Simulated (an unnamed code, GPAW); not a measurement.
# Angle-resolved view of the (111) face of CoSi2 (9-atom slab)

How far below the vacuum do the levels of the (111) face of CoSi2 (9-atom slab) lie, and where along the normal do they sit?

Calculated with the unnamed code and GPAW 26.7.0; DFT, PBE, plane-wave PAW, default files, scalar-relativistic.

This is a report of a sequence of runs, with most program output left out.

The database entry behind the starting cell differs from later determinations by our own check (0.1 to 0.3 % short, probably kX units), so it need not match the best structure at ambient conditions.

### 1. Set-up

Symmetry: Fm-3m, No. 225, cubic system. Conventional cell: a = 5.356 Å, b = 5.356 Å, c = 5.356 Å, α = 90.00°, β = 90.00°, γ = 90.00°. Nearest to Co lie 8 Si at 2.32 Å. Nearest to Si lie 4 Co at 2.32 Å. Farther neighbours are not listed.

Structure file:

```cif
data_structure
_symmetry_space_group_name_H-M 'Fm-3m'
_symmetry_Int_Tables_number 225
_cell_length_a 5.3560
_cell_length_b 5.3560
_cell_length_c 5.3560
_cell_angle_alpha 90.000
_cell_angle_beta 90.000
_cell_angle_gamma 90.000
_cell_volume 153.65
loop_
_atom_site_label
_atom_site_type_symbol
_atom_site_symmetry_multiplicity
_atom_site_Wyckoff_symbol
_atom_site_fract_x
_atom_site_fract_y
_atom_site_fract_z
_atom_site_occupancy
Co1 Co 4 a 0.00000 0.00000 0.00000 1
Si1 Si 8 c 0.25000 0.25000 0.75000 1
```

### 2. The crystal that the slab is cut from

The crystal itself, as given and without relaxation, is the reference for what the surface changes.

input.yaml reads:

```yaml
crystal:
  lattice:
    - [0.0, 2.678, 2.678]
    - [2.678, 0.0, 2.678]
    - [2.678, 2.678, 0.0]
  atoms:
    - { symbol: Co, position: [0.0, 0.0, 0.0], spin: 2.0 }
    - { symbol: Si, position: [0.75, 0.75, 0.75] }
    - { symbol: Si, position: [0.25, 0.25, 0.25] }
magnetization:
  spin_polarized: true
kpoints:
  mp_grid: { grid: [12, 12, 12] }
scf:
  occupations: { method: fermi_dirac, width: 0.05 }
  n_extra_bands: 12
hamiltonian:
  xc: pbe
  pseudopotentials: { kind: paw }
output:
  forces: true
  stress: true
  dos:
    projected: true
    de: 0.05
    e_range: [-30, 12]
    nscf_kmesh: { grid: [18, 18, 18] }
```

Launch:

```
$ dft run input.yaml --threads 8 --pin off --max-ram 24576MiB --backend cpu --events-out ev --progress --plain --runs-dir out
```

Run time: 4 s. Hardware: 8 threads of Arm Neoverse V2, shared host; peak memory 0.43 GiB; 24 s of CPU time.

Numbers from this step:

```
free energy                                    : -6399.1801 eV
energy at zero smearing                        : -6399.1762 eV
smearing term TS                               : 0.007795 eV
Fermi energy                                   : 12.87 eV
symmetry operations                            : 48
pressure                                       : 0.3829 GPa
zero of energy                                 : Fermi level
share of occupied states in no projected shell : 0.0201 of the occupied states in the window
DOS at the Fermi level                         : 1.043 states/eV/cell
```

The DOS has structure finer than the step of the table below, so its rows give means over 1 eV, whole bins alone (the curve runs from -14.6 to 11.9 eV). Peaks (eV: height): total -3.6: 3.37, -1.6: 5.80, -1.3: 3.46, -0.7: 3.17; Co 3d -3.6: 1.71, -1.6: 5.18, -1.3: 2.89; Si 3p -4.1: 1.69, -0.6: 0.991, 3.7: 1.60, 5.6: 0.890; Si 3s -8.9: 0.515, -8.3: 0.536, 2.4: 0.753, 3.7: 0.296; Co 4s 3.8: 0.168, 5.3: 0.160, 5.6: 0.171, 7.2: 0.181.

* holds the states left over by the projection beside any projected weight of its own. Table of DOS by E, zero at the Fermi level; means over each step; values in states/eV/cell:

```tsv
E (eV)	total	Co 3d	Si 3p	Si 3s	Co 4s	Co 4p*
-14	0	0	0	0	0	0
-13	0.0899	2.9e-5	0.00887	0.0486	0.0320	6.8e-5
-12	0.301	8.0e-4	0.0671	0.154	0.0767	0.00126
-11	0.439	0.00414	0.134	0.222	0.0758	0.00318
-10	0.601	0.0149	0.197	0.312	0.0717	0.00484
-9	0.725	0.0270	0.218	0.436	0.0352	0.00860
-8	0.760	0.0684	0.251	0.418	0.0134	0.00907
-7	0.730	0.127	0.265	0.315	0.0165	0.00710
-6	0.767	0.151	0.407	0.171	0.0320	0.00712
-5	1.00	0.239	0.611	0.0994	0.0380	0.0121
-4	2.51	1.05	1.29	0.0891	0.0446	0.0289
-3	1.75	0.965	0.656	0.0611	0.0317	0.0322
-2	3.76	3.15	0.408	0.0336	0.0718	0.0976
-1	2.82	2.02	0.573	0.0528	0.0530	0.118
0	1.17	0.522	0.496	0.0464	0.0107	0.0963
1	0.431	0.126	0.182	0.0622	0.00294	0.0574
2	1.46	0.496	0.393	0.452	0.0117	0.105
3	0.880	0.191	0.320	0.197	0.0589	0.112
4	1.98	0.353	1.01	0.193	0.128	0.299
5	1.37	0.135	0.689	0.165	0.0892	0.290
6	1.61	0.0985	0.791	0.127	0.119	0.473
7	1.46	0.0608	0.684	0.0911	0.139	0.485
8	1.36	0.0417	0.565	0.0577	0.107	0.592
9	1.47	0.0351	0.530	0.0352	0.0825	0.788
10	1.54	0.0255	0.338	0.0222	0.0611	1.09
11	1.10	0.0121	0.133	0.0131	0.0264	0.919
```

Recipe: projected DOS times atomic cross section and asymmetry factor (linear light, 54.7° from the polarisation), occupied states only, Fermi edge at 300 K, a Lorentzian width of 0.05 eV growing by 0 eV per eV of binding energy, and a resolution of 0.1 eV. Curves are cut 10 eV under the photon energy, above any shell that the free atom's threshold puts out of reach, or at the lower edge of the window: 11.2 eV at 21.2 eV, 14.6 eV at 40.8 eV, 14.6 eV at 900 eV, 14.6 eV at 1486.7 eV and 14.6 eV at 5414.7 eV. Matrix elements of the solid and inelastic losses aren't modelled, nor non-dipole terms, which matter above 3 keV.

How the area divides among the shells (%):

```tsv
shell	21.2 eV	40.8 eV	900 eV	1486.7 eV	5414.7 eV
Co 4s	0.3	0.3	1.7	3.3	13.4
Co 3d	83.6	88.9	78.3	67.7	27.3
Si 3s	4.1	4.1	12.5	20.9	52.6
Si 3p	11.5	6.7	7.1	7.6	5.8
```

The starting moments died away, so the state found is non-magnetic. At the Fermi level the DOS is 1.04 states/eV a cell, and on the broadened curves Co 3d holds 43 % of the total there.

### 3. Relaxing the atoms

System of this step: CoSi2. The cell holds 9 atoms: 6 Si and 3 Co. Cell: a = 3.787 Å, b = 3.787 Å, c = 20.731 Å, α = 90.0°, β = 90.0°, γ = 60.0°. It derives from CoSi2. How the cell was made: stoichiometric; both faces alike. Regions: L1, 1 atom (1 Si); L2, 1 atom (1 Co); L3, 1 atom (1 Si); mid, 3 atoms (2 Si and 1 Co); rest, 3 atoms (2 Si and 1 Co). Vacuum lies along c.

Levels and vacuum steps follow bond lengths, so the atoms are relaxed first. 3 atoms are held to stand for the bulk.

input.yaml reads:

```yaml
crystal:
  lattice:
    - [3.78726392, 0.0, 0.0]
    - [1.89363196, 3.2798667656, 0.0]
    - [0.0, 0.0, 20.7307201044]
  atoms:
    - { symbol: Si, position: [0.666666667, 0.666666667, 0.686455658] }
    - { symbol: Co, position: [1.0, 0.0, 0.649164526], spin: 2.0 }
    - { symbol: Si, position: [0.333333333, 0.333333333, 0.611873395] }
    - { symbol: Si, position: [1.0, 0.0, 0.537291132] }
    - { symbol: Co, position: [0.333333333, 0.333333333, 0.5], spin: 2.0 }
    - { symbol: Si, position: [0.666666667, 0.666666667, 0.462708868] }
    - { symbol: Si, position: [0.333333333, 0.333333333, 0.388126605] }
    - { symbol: Co, position: [0.666666667, 0.666666667, 0.350835474], spin: 2.0 }
    - { symbol: Si, position: [1.0, 0.0, 0.313544342] }
magnetization:
  spin_polarized: true
kpoints:
  mp_grid: { grid: [12, 12, 1] }
scf:
  occupations: { method: fermi_dirac, width: 0.05 }
  n_extra_bands: 9
hamiltonian:
  xc: pbe
  pseudopotentials: { kind: paw }
output:
  forces: true
  write_potential: true
  volumetric_format: []
relax:
  f_tol: 0.03
  max_steps: 45
  constraints: [{ sites: [3, 4, 5] }]
```

Elapsed: 19 s, on 8 threads; peak memory 1.1 GiB; 2.4 min of CPU time.

The steps of the relaxation:

```tsv
step	energy less that of the first step (eV)	largest force component (eV/Å)
1	0.0000	0.5191
2	-0.0397	0.2516
3	-0.0520	0.0065
4	-0.0520	0.0065
```

Forces are held to the 12 operations that the run works with; a distortion that breaks them can't arise in this run.

The atoms that moved most (Å):

```tsv
atom	dx	dy	dz	length
Si1	0.000	0.000	-0.095	0.095
Si9	0.000	0.000	0.095	0.095
Co8	0.000	0.000	-0.005	0.005
Co2	0.000	0.000	0.005	0.005
```

Numbers from this step:

```yaml
free_energy: -19195.2001 eV
energy_at_zero_smearing: -19195.1696 eV
smearing_term_ts: 0.06113 eV
fermi_energy: 2.907 eV
symmetry_operations: 12
work_function_upper_face: 5.111 eV
work_function_lower_face: 5.111 eV
```

The relaxation ends 5.8 meV an atom lower, with a largest force component of 0.0065 eV/Å on the free atoms. No moment survives the cycle: this start ends non-magnetic.

### 4. Bands by layer

The main run: bands along the zone's path, each state's share in the top and middle regions, the DOS and the planar potential.

input.yaml reads:

```yaml
crystal:
  lattice:
    - [3.78726392, 0.0, 0.0]
    - [1.89363196, 3.2798667656, 0.0]
    - [0.0, 0.0, 20.7307201044]
  atoms:
    - { symbol: Si, position: [0.6666666667, 0.6666666667, 0.6818743703] }
    - { symbol: Co, position: [1.0, 0.0, 0.6494272076], spin: 2.0 }
    - { symbol: Si, position: [0.3333333333, 0.3333333333, 0.6116886548] }
    - { symbol: Si, position: [1.0, 0.0, 0.537291132] }
    - { symbol: Co, position: [0.3333333333, 0.3333333333, 0.5], spin: 2.0 }
    - { symbol: Si, position: [0.6666666667, 0.6666666667, 0.462708868] }
    - { symbol: Si, position: [0.3333333333, 0.3333333333, 0.3883113452] }
    - { symbol: Co, position: [0.6666666667, 0.6666666667, 0.3505727924], spin: 2.0 }
    - { symbol: Si, position: [1.0, 0.0, 0.3181256297] }
magnetization:
  spin_polarized: true
kpoints:
  mp_grid: { grid: [12, 12, 1] }
scf:
  occupations: { method: fermi_dirac, width: 0.05 }
  n_extra_bands: 9
hamiltonian:
  xc: pbe
  pseudopotentials: { kind: paw }
output:
  forces: true
  write_potential: true
  volumetric_format: []
  dos:
    projected: true
    de: 0.05
    e_range: [-30, 12]
    method: { smearing: { sigma: 0.15, scheme: gaussian } }
  eigenstates:
    kpoints:
      - [-0.33333333, 0.33333333, 0.0]
      - [-0.36666667, 0.31666667, 0.0]
      - [-0.4, 0.3, 0.0]
      - [-0.43333333, 0.28333333, 0.0]
      - [-0.46666667, 0.26666667, 0.0]
      - [0.5, 0.25, 0.0]
      # [... 40 more points ...]
      - [-0.36666667, 0.26666667, 0.0]
      - [-0.35, 0.3, 0.0]
    e_range: [-8.0, 4.0]
    unfold:
      supercell_matrix: [[1, 0, 0], [0, 1, 0], [0, 0, 1]]
      layers:
        axis: 3
        edges: [0.125175, 0.42551, 0.42561, 0.574389, 0.574489, 0.874824]
```

Elapsed: 17 s, on 8 threads; peak memory 1.2 GiB.

Numbers from this step:

```yaml
dos_at_the_fermi_level: 7.209 states/eV/cell
```

A(k,E), total, spin up over k along the path and E. Zero: Fermi level.

Values in eV⁻¹, 12 rows by 16 columns, each cell a mean:
```
2.30 1.98 1.95 2.16 1.73 2.01 4.14 3.04 1.54 1.43 1.32 1.08 1.13 1.13 1.51 2.29
0.48 0.71 1.38 1.94 2.33 3.66 3.52 3.71 2.92 2.16 2.08 2.09 1.87 1.67 0.96 0.50
1.53 1.69 1.11 0.58 1.46 2.09 2.09 2.11 2.05 1.63 1.32 1.72 2.01 1.90 1.78 1.52
2.33 1.51 1.20 2.25 2.97 2.57 2.51 2.54 2.68 2.40 1.66 0.94 0.87 1.08 1.70 2.35
2.56 3.48 4.16 3.76 2.98 1.80 1.14 1.36 2.48 3.71 4.09 3.89 3.39 3.32 2.96 2.53
6.35 5.89 5.75 5.42 4.44 4.68 5.24 4.99 4.35 4.51 5.64 6.62 7.32 6.87 6.34 6.37
3.60 3.66 3.79 3.68 3.98 3.57 2.74 3.14 3.95 3.95 3.75 3.65 3.53 3.77 3.55 3.60
2.30 2.57 2.71 2.83 3.15 3.90 4.75 4.35 3.50 3.37 3.32 3.37 3.29 2.51 2.58 2.24
1.79 2.11 1.85 2.30 2.44 2.24 1.67 1.93 2.40 1.96 1.59 1.57 1.64 2.43 2.31 1.87
2.35 1.77 1.68 1.40 1.48 1.04 0.97 0.99 1.23 1.56 1.26 0.88 0.76 0.73 1.34 2.34
0.47 0.61 1.29 1.39 0.52 0.32 0.30 0.31 0.39 0.94 1.49 1.33 1.14 1.09 0.81 0.47
1.44 1.93 1.63 0.96 0.85 0.72 0.61 0.66 0.80 0.91 1.09 1.00 1.28 1.44 1.63 1.39
```
Columns: k along the path (Å⁻¹) from 0 to 2.62; rows upwards: E (eV) from -7.7 to 3.7.

A(k,E), total, spin dn over k along the path and E. Zero: Fermi level.

Ten even steps from '0' (0.22 eV⁻¹) to '9' (7.87 eV⁻¹), each cell a mean:
```
321112210013441112111111110123
222222233335654210111000011122
000001233454345432211211111000
000122100233433332233333210000
112210001222222211111222222211
321000012221112221100000000123
321101233323333233221000001123
223335443332123444433322333222
334554443210001134555544443333
887767754444444445677778777788
777777655678887655568899998777
445554444543234555555666665544
433334454433333444432212233234
123223333344544334433333333321
432343333566666543344444321234
122211223221112222112211243211
122112111100000112100000001221
321221111111111111111000000123
011001211000000011111111111110
000012100000000000111110000000
001221000000000000001001122100
222210011110001111110011111222
```
Columns: k along the path (Å⁻¹) from 0 to 2.62; rows upwards: E (eV) from -7.7 to 3.7.

A(k,E), top over k along the path and E. Zero: Fermi level.

Values in eV⁻¹, 12 rows by 16 columns, each cell a mean:
```
1.35 1.19 1.18 1.28 1.12 1.37 2.91 2.03 1.05 1.05 1.01 0.77 0.76 0.75 0.95 1.35
0.33 0.49 0.96 1.29 1.50 2.47 2.49 2.59 1.95 1.44 1.40 1.44 1.26 1.04 0.57 0.34
1.37 1.41 0.84 0.40 0.98 1.51 1.43 1.51 1.43 1.03 0.89 1.28 1.56 1.56 1.53 1.37
1.79 1.14 0.86 1.62 2.18 1.73 1.54 1.60 1.93 1.80 1.14 0.67 0.66 0.84 1.31 1.81
1.85 2.55 3.05 2.69 1.99 1.18 0.79 0.92 1.62 2.59 3.08 2.84 2.37 2.35 2.14 1.82
4.27 3.96 3.89 3.68 3.08 3.19 3.46 3.34 3.03 3.12 3.80 4.55 5.16 4.75 4.29 4.29
2.29 2.42 2.62 2.60 2.71 2.39 1.87 2.12 2.63 2.69 2.68 2.68 2.55 2.66 2.36 2.29
1.55 1.71 1.82 1.87 2.15 2.81 3.48 3.18 2.46 2.24 2.02 1.91 1.83 1.49 1.67 1.51
1.24 1.38 1.12 1.40 1.51 1.29 0.90 1.07 1.44 1.19 1.00 1.01 1.05 1.50 1.48 1.29
1.36 1.03 0.99 0.83 0.86 0.62 0.57 0.58 0.73 0.94 0.71 0.52 0.47 0.45 0.80 1.36
0.31 0.42 0.90 0.91 0.34 0.20 0.18 0.19 0.24 0.61 1.03 0.83 0.68 0.64 0.50 0.31
1.30 1.47 1.00 0.59 0.54 0.46 0.39 0.42 0.51 0.57 0.68 0.77 0.89 0.99 1.17 1.24
```
Columns: k along the path (Å⁻¹) from 0 to 2.62; rows upwards: E (eV) from -7.7 to 3.7.

A(k,E), middle over k along the path and E. Zero: Fermi level.

Values in eV⁻¹, 12 rows by 16 columns, each cell a mean:
```
1.88 1.57 1.53 1.76 1.22 1.26 2.47 2.01 0.97 0.75 0.61 0.61 0.74 0.76 1.12 1.87
0.30 0.43 0.83 1.29 1.65 2.37 2.05 2.25 1.92 1.44 1.36 1.30 1.21 1.27 0.78 0.32
0.31 0.57 0.54 0.35 0.95 1.16 1.32 1.19 1.24 1.20 0.87 0.88 0.90 0.68 0.50 0.30
1.08 0.75 0.66 1.26 1.56 1.68 1.93 1.87 1.50 1.20 1.04 0.54 0.42 0.49 0.77 1.09
1.43 1.85 2.22 2.13 1.97 1.25 0.70 0.89 1.73 2.25 2.02 2.09 2.04 1.94 1.65 1.42
4.15 3.86 3.72 3.48 2.72 2.98 3.57 3.30 2.64 2.77 3.69 4.14 4.33 4.24 4.09 4.17
2.62 2.47 2.34 2.16 2.54 2.36 1.75 2.04 2.64 2.53 2.13 1.96 1.96 2.22 2.37 2.61
1.50 1.73 1.79 1.92 2.01 2.17 2.54 2.35 2.07 2.26 2.60 2.91 2.91 2.03 1.82 1.47
1.10 1.45 1.46 1.80 1.86 1.90 1.53 1.72 1.93 1.53 1.17 1.13 1.18 1.85 1.66 1.16
1.98 1.49 1.37 1.15 1.22 0.84 0.81 0.82 1.00 1.24 1.10 0.73 0.59 0.57 1.07 1.96
0.32 0.38 0.77 0.95 0.38 0.25 0.24 0.24 0.29 0.66 0.92 0.99 0.92 0.89 0.64 0.32
0.27 0.91 1.27 0.75 0.62 0.52 0.44 0.47 0.58 0.69 0.80 0.46 0.78 0.90 0.93 0.31
```
Columns: k along the path (Å⁻¹) from 0 to 2.62; rows upwards: E (eV) from -7.7 to 3.7.

Peaks of A(k,E) at the labelled points: for each region the eleven nearest the zero at most, each over 6 % of that point's highest, and the highest may be left out; weight and spread sum the levels within three half widths or 0.3 eV, so near peaks share levels. Peaks of the spectral function, the first 40 of 87 rows:

```tsv
point	weight on	E (eV)	A (1/eV)	weight near the peak	rms spread of levels (eV)
K	total	-7.62	6.518	4	0
K	total	-5.36	8.685	6	0.083
K	total	-3.96	8.089	6	0.139
K	total	-2.58	9.194	6	0.126
K	total	-1.82	13.56	12	0.247
K	total	-1.24	15.93	16	0.275
K	total	-0.58	5.473	4	0.302
K	total	0.22	7.52	4	0
K	total	0.96	7.163	4	0
K	total	3.42	7.232	6	0.177
K	top	-7.62	3.029	1.874	0
K	top	-5.38	2.498	1.695	0.081
K	top	-3.96	2.936	2.234	0.14
K	top	-2.56	3.087	2.555	0.303
K	top	-1.78	4.288	5.053	0.279
K	top	-1.3	5.419	5.176	0.251
K	top	-0.58	2.102	1.76	0.302
K	top	0.22	2.685	1.396	0
K	top	0.96	3.349	1.933	0
K	top	3.1	1.545	1.741	0.183
K	top	3.42	1.999	1.741	0.183
K	middle	-7.62	0.458	0.251	0
K	middle	-5.36	3.687	2.608	0.084
K	middle	-3.96	2.215	1.531	0.135
K	middle	-2.8	3.333	2.48	0.132
K	middle	-1.84	5.08	3.1	0.139
K	middle	-1.2	5.508	3.272	0.098
K	middle	0.22	2.15	1.206	0
K	middle	3.42	3.231	2.515	0.164
Γ	total	-5.56	3.552	2	0
Γ	total	-3.58	14.77	14	0.28
Γ	total	-3	6.448	8	0.358
Γ	total	-2.74	5.986	4	0.155
Γ	total	-1.68	14.57	14	0.185
Γ	total	0.38	7.757	6	0.171
Γ	total	1.78	10.06	6	0.047
Γ	total	2.88	13.04	10	0.133
Γ	total	3.58	8.903	8	0.214
Γ	top	-5.56	1.016	0.563	0
Γ	top	-3.58	5.663	4.895	0.272
```

The DOS has structure finer than the step of the table below, so its rows give means over 0.5 eV, whole bins alone (the curve runs from -14.6 to 3.62 eV). Peaks (eV: height): total -7.38: 4.97, -3.77: 7.64, -1.38: 17.2, -0.07: 7.94; Co 3d -1.38: 14.8; Si 3p -3.98: 4.00, -2.38: 2.91, -0.07: 3.61, 1.62: 2.12; Si 3s -9.47: 1.39, -8.57: 1.59, -7.38: 2.67, 2.12: 1.12; Co 4s -11.57: 0.314, -11.07: 0.265, -9.97: 0.292, -1.88: 0.349.

* holds the states left over by the projection beside any projected weight of its own. The DOS by E, zero at the Fermi level; means over each step; values in states/eV/cell:

```tsv
E (eV)	total	Co 3d	Si 3p	Si 3s	Co 4s	Co 4p*
-13.5	0	0	0	0	5.2e-7	0
-13.0	0.0615	3.0e-5	0.00491	0.0340	0.0223	5.4e-5
-12.5	0.488	3.3e-4	0.0598	0.265	0.160	6.1e-4
-12.0	0.586	0.00125	0.116	0.309	0.156	0.00222
-11.5	1.06	0.00554	0.253	0.555	0.242	0.00720
-11.0	1.20	0.00938	0.334	0.626	0.219	0.00913
-10.5	1.18	0.0159	0.355	0.621	0.176	0.00976
-10.0	1.73	0.0425	0.524	0.905	0.244	0.0134
-9.5	2.05	0.0647	0.609	1.14	0.219	0.0190
-9.0	1.62	0.0556	0.481	0.948	0.115	0.0182
-8.5	2.19	0.0952	0.663	1.33	0.0755	0.0286
-8.0	1.73	0.115	0.543	0.988	0.0605	0.0200
-7.5	3.36	0.334	1.10	1.80	0.0947	0.0386
-7.0	2.15	0.317	0.623	1.13	0.0555	0.0252
-6.5	1.77	0.372	0.497	0.840	0.0391	0.0190
-6.0	2.12	0.405	0.921	0.687	0.0881	0.0229
-5.5	2.69	0.505	1.42	0.610	0.117	0.0326
-5.0	2.13	0.478	1.29	0.248	0.0747	0.0297
-4.5	3.28	0.843	1.97	0.284	0.124	0.0549
-4.0	6.72	2.51	3.61	0.347	0.154	0.0954
-3.5	6.22	2.85	2.96	0.230	0.0799	0.0932
-3.0	4.86	2.58	1.79	0.282	0.116	0.0899
-2.5	7.88	4.85	2.38	0.350	0.148	0.158
-2.0	10.6	8.11	1.81	0.190	0.281	0.247
-1.5	15.2	12.9	1.45	0.225	0.290	0.386
-1.0	8.83	6.32	1.78	0.266	0.164	0.303
-0.5	6.29	3.45	2.23	0.213	0.0707	0.318
0.0	6.39	2.68	2.91	0.335	0.0496	0.417
0.5	1.44	0.549	0.675	0.0848	0.00957	0.126
1.0	1.78	0.593	0.882	0.149	0.0125	0.145
1.5	3.51	1.12	1.77	0.413	0.0288	0.178
2.0	4.03	1.32	1.56	0.878	0.0384	0.239
2.5	4.03	1.04	1.66	0.949	0.0509	0.333
3.0	3.44	0.652	1.57	0.843	0.0370	0.338
```

Sums over each group's atoms; a table of it gives point samples, which can step over narrow peaks. The DOS of the group by E, zero at the Fermi level; 7 of 14 lines; values in states/eV:

```tsv
E (eV)	layer 2: Co 3d	other layers: Co 3d	middle: Co 3d	other layers: Si 3p	middle: Si 3p	layer 3: Si 3p	layer 1: Si 3p
-14	0	0	0	0	0	0	0
-13	0	0	5.1e-6	9.8e-4	3.3e-4	4.0e-4	5.8e-4
-12	3.7e-4	3.7e-4	2.6e-4	0.0309	0.0487	0.0183	0.0126
-11	0.00309	0.00309	0.00385	0.0933	0.174	0.0540	0.0393
-10	0.0133	0.0133	0.0187	0.167	0.225	0.109	0.0580
-9	0.0153	0.0153	0.0194	0.139	0.174	0.0896	0.0490
-8	0.0263	0.0263	0.0694	0.201	0.156	0.170	0.0312
-7	0.110	0.110	0.0789	0.193	0.184	0.142	0.0513
-6	0.118	0.118	0.177	0.242	0.414	0.181	0.0614
-5	0.110	0.110	0.223	0.300	0.614	0.208	0.0921
-4	0.695	0.695	1.19	1.12	1.50	0.741	0.381
-3	0.818	0.818	0.896	0.586	0.575	0.271	0.315
-2	2.42	2.42	3.33	0.642	0.507	0.137	0.505
-1	2.19	2.19	1.61	0.685	0.433	0.231	0.454
0	1.07	1.07	0.637	1.19	0.694	0.429	0.759
1	0.226	0.226	0.154	0.353	0.177	0.0936	0.259
2	0.414	0.414	0.520	0.554	0.443	0.101	0.453
3	0.157	0.157	0.315	0.517	0.449	0.168	0.349
```

This run's widths, added to any smearing of the DOS itself: Gaussian 0.15 eV, Lorentzian 0.05 eV plus 0.08 an eV of depth. Table of intensity by binding energy, zero at the Fermi level; values in % of the maximum within 13 eV:

```tsv
binding energy (eV)	21.2 eV	150 eV	1253.6 eV	1486.7 eV	9251.7 eV
-1.0	0.916	0.848	0.957	0.987	1.69
-0.5	1.59	1.47	1.63	1.67	2.55
0.0	19.4	16.9	18.8	19.3	28.3
0.5	34.4	31.9	33.4	33.9	37.5
1.0	54.6	53.2	54.3	54.7	57.5
1.5	97.6	97.0	97.7	97.7	83.1
2.0	64.3	62.0	64.7	65.1	66.9
2.5	43.2	40.7	43.1	43.8	56.0
3.0	26.7	24.0	26.9	27.6	42.7
3.5	27.3	23.5	26.9	27.6	39.9
4.0	24.2	19.6	24.2	25.2	47.4
4.5	13.0	9.92	13.7	14.6	39.1
5.0	8.55	6.18	9.82	10.7	36.0
5.5	8.23	5.65	10.9	12.3	52.6
6.0	7.11	4.87	10.6	12.2	58.3
6.5	6.34	4.35	10.7	12.5	64.4
7.0	6.76	4.36	12.5	14.8	82.7
7.5	7.02	4.21	13.8	16.5	97.0
8.0	5.14	2.86	10.8	13.0	79.8
8.5	4.73	2.46	10.6	12.9	82.3
9.0	4.11	2.07	9.55	11.7	77.8
9.5	3.79	1.87	9.11	11.2	77.4
10.0	3.20	1.57	7.95	9.83	69.7
10.5	2.45	1.23	6.57	8.15	59.2
11.0	1.71	1.00	5.67	7.06	52.8
11.5	-	0.808	4.77	5.96	45.8
12.0	-	0.591	3.59	4.49	35.3
12.5	-	0.419	2.54	3.18	25.3
13.0	-	0.271	1.49	1.85	14.5
13.5	-	0.183	0.856	1.06	7.88
14.0	-	0.139	0.575	0.704	5.02
14.5	-	0.113	0.427	0.520	3.58
```

[end of part 1 of 2]

[Logs are printed without paths, hosts, clocks, repeated set-up lines and the standing remarks that a program may print on its own settings, such as how far it seeks lower states.]

[Hosts, paths, dates, database ids (printed as entryN), source tags and the programs' standing remarks are cut or masked in the printed files.]

[Maps of the electrostatic potential energy from the unnamed code leave out the sawtooth potential of an applied field or a dipole correction, so their vacuum need not be flat; work functions include it.]
